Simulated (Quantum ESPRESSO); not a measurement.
## SrO: pressure against volume, fitted and tested on a withheld row

The database entry behind the starting cell differs from later determinations by our own check (about 0.5 % short), so it need not match the best structure at ambient conditions.

System: SrO, 1 Sr and 1 O in the cell, space group Fm-3m. From the study “SrO (Fm-3m): a worked LO-TO splitting”.

Method: DFT LDA, scalar-relativistic, plane waves, PseudoDojo norm-conserving pseudopotentials (Quantum ESPRESSO 7.5). Settings shared by all rows: cutoff 92 Ry, 8×8×8 k-mesh, fixed occupations, SCF threshold 1.00e-12 Ry.

Each row is one run; the cell is scaled evenly and the fractional positions agree within 0.0002.

Results; the value marked ? is withheld (times on 4 MPI ranks of Arm Neoverse V2, shared host):

| volume (Å³/atom) | pressure (GPa) | time |
| --- | --- | --- |
| 15.231 | 7.45 | 6.8 s |
| 15.718 | ? | 6.4 s |
| 16.204 | 0.00 | 6.9 s |
| 16.69 | -2.89 | 7 s |
| 17.176 | -5.35 | 7 s |

Choose a law, fit it, and give the withheld pressure (volume = 15.718 Å³/atom).

**Law.** The bulk modulus is B = −dP/d ln V, and it changes with volume, so the pressure is fitted as a parabola in u = ln(V/16.204). In symbols, P = c0 + c1 u + c2 u², with pressure in GPa.

**Fit.** Least squares on 4 rows gives c0 = 0.010705, c1 = -105.585 and c2 = 234.5.

| volume (Å³/atom) | u | computed | fit | computed − fit |
| --- | --- | --- | --- | --- |
| 15.231 | -0.061925 | 7.45 | 7.448 | 0.002 |
| 16.204 | 0 | 0.00 | 0.011 | -0.011 |
| 16.69 | 0.029552 | -2.89 | -2.905 | 0.015 |
| 17.176 | 0.058255 | -5.35 | -5.344 | -0.006 |

At V = 16.204, where u = 0, the slope gives B = −dP/d ln V = 106 GPa. The fit crosses zero pressure at u = 1.0e-4, V = 16.21 Å³/atom.

**Prediction.** At volume = 15.718 Å³/atom, u = -0.030452, so the law predicts 3.443 GPa. The computed value is 3.42 GPa, 0.023 below the prediction (0.7 % of it). The row lies between fitted rows, so this is an interpolation.

[Hosts, paths, dates, database ids (printed as entryN), source tags and the programs' standing remarks are cut or masked in the printed files.]
